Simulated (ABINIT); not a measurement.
MoS2 (P6_3/mmc), treated twice.

The database entry behind the starting cell differs from later determinations by our own check (about 0.3 % long), so it need not match the best structure at ambient conditions.

```cif
data_structure
_symmetry_space_group_name_H-M 'P 1'
_symmetry_Int_Tables_number 1
_cell_length_a 3.1690
_cell_length_b 3.1690
_cell_length_c 12.3240
_cell_angle_alpha 90.000
_cell_angle_beta 90.000
_cell_angle_gamma 120.000
_cell_volume 107.18
loop_
_atom_site_label
_atom_site_type_symbol
_atom_site_fract_x
_atom_site_fract_y
_atom_site_fract_z
_atom_site_occupancy
Mo1 Mo 0.33333 0.66667 0.25000 1
Mo2 Mo 0.66667 0.33333 0.75000 1
S3 S 0.33333 0.66667 0.62300 1
S4 S 0.66667 0.33333 0.12300 1
S5 S 0.33333 0.66667 0.87700 1
S6 S 0.66667 0.33333 0.37700 1
```

The cell and positions come from the Crystallography Open Database and are kept as given unless a step says otherwise.

The first (ABINIT, G0W0 on PBEsol, norm-conserving files, 3×3×1 mesh, 349 bands, screening to 179.6 eV, Godby-Needs plasmon pole) moved the gap on the mesh from 1.04 eV to 1.70 eV.

What gap does the second give (ABINIT, evGW0 on PBEsol, norm-conserving files, 3×3×1 mesh, 349 bands, screening to 179.6 eV, Godby-Needs plasmon pole, carried to self-consistency)?

1.78 eV, that is +0.08 eV from the first. Updating the levels in G widens the gap a little.

A denser mesh or path gives a starting gap of 0.85 eV: the GW mesh misses a band edge, so its gaps are not the fundamental one.

The 3×3×1 mesh is coarse for this cell, which bears on the long-range parts of exchange and screening.

Wall times in the study that this comes from, which may hold more runs than are used here (ABINIT, PBEsol, MoS2, 6 atoms, cutoff 36 Ha), on shared hosts:

| run | k-mesh | bands | screening cutoff | frequencies | hardware | runs | wall time |
| --- | --- | --- | --- | --- | --- | --- | --- |
| SCF | 6×6×2 | – | – | – | 4 MPI ranks of Arm Neoverse V2 | 1 | 41 s |
| states at fixed density | 3×3×1 | 383 | – | – | 3 MPI ranks of Arm Neoverse V2 | 1 | 2.5 min |
| screening | 3×3×1 | 349 | 6.6 Ha | plasmon pole | 4 MPI ranks of Arm Neoverse V2 | 1 | 66 s |
| G0W0 self-energy | 3×3×1 | 349 | 6.6 Ha | plasmon pole | 4 MPI ranks of Arm Neoverse V2 | 1 | 36 s |
| evGW0 self-energy, one cycle | 3×3×1 | 349 | 6.6 Ha | plasmon pole | 4 MPI ranks of Arm Neoverse V2 | 4 | 5 to 5.1 min each |

Each time is that of one step. Some steps read the files of earlier runs, which need not all be listed here.

[Paths, hosts, dates, memory and timing lines, banners, echoed tables and standing remarks are left out of the program output.]

[Logs are printed without paths, hosts, clocks, repeated set-up lines and the standing remarks that a program may print on its own settings, such as how far it seeks lower states.]

[Runs of the session that timed out or met a known fault of the program may be left out.]

[Hosts, paths, dates, database ids (printed as entryN), source tags and the programs' standing remarks are cut or masked in the printed files.]

[G0W0 gaps are taken among the corrected bands and points alone; a level outside them can change the order at an edge.]

[Where the unnamed code stands beside ABINIT at settings called matched, ABINIT's density can come from a denser mesh and the files from another edition; pairs whose starting gaps differed by over 0.03 eV were left out, so agreement reads better than it is.]
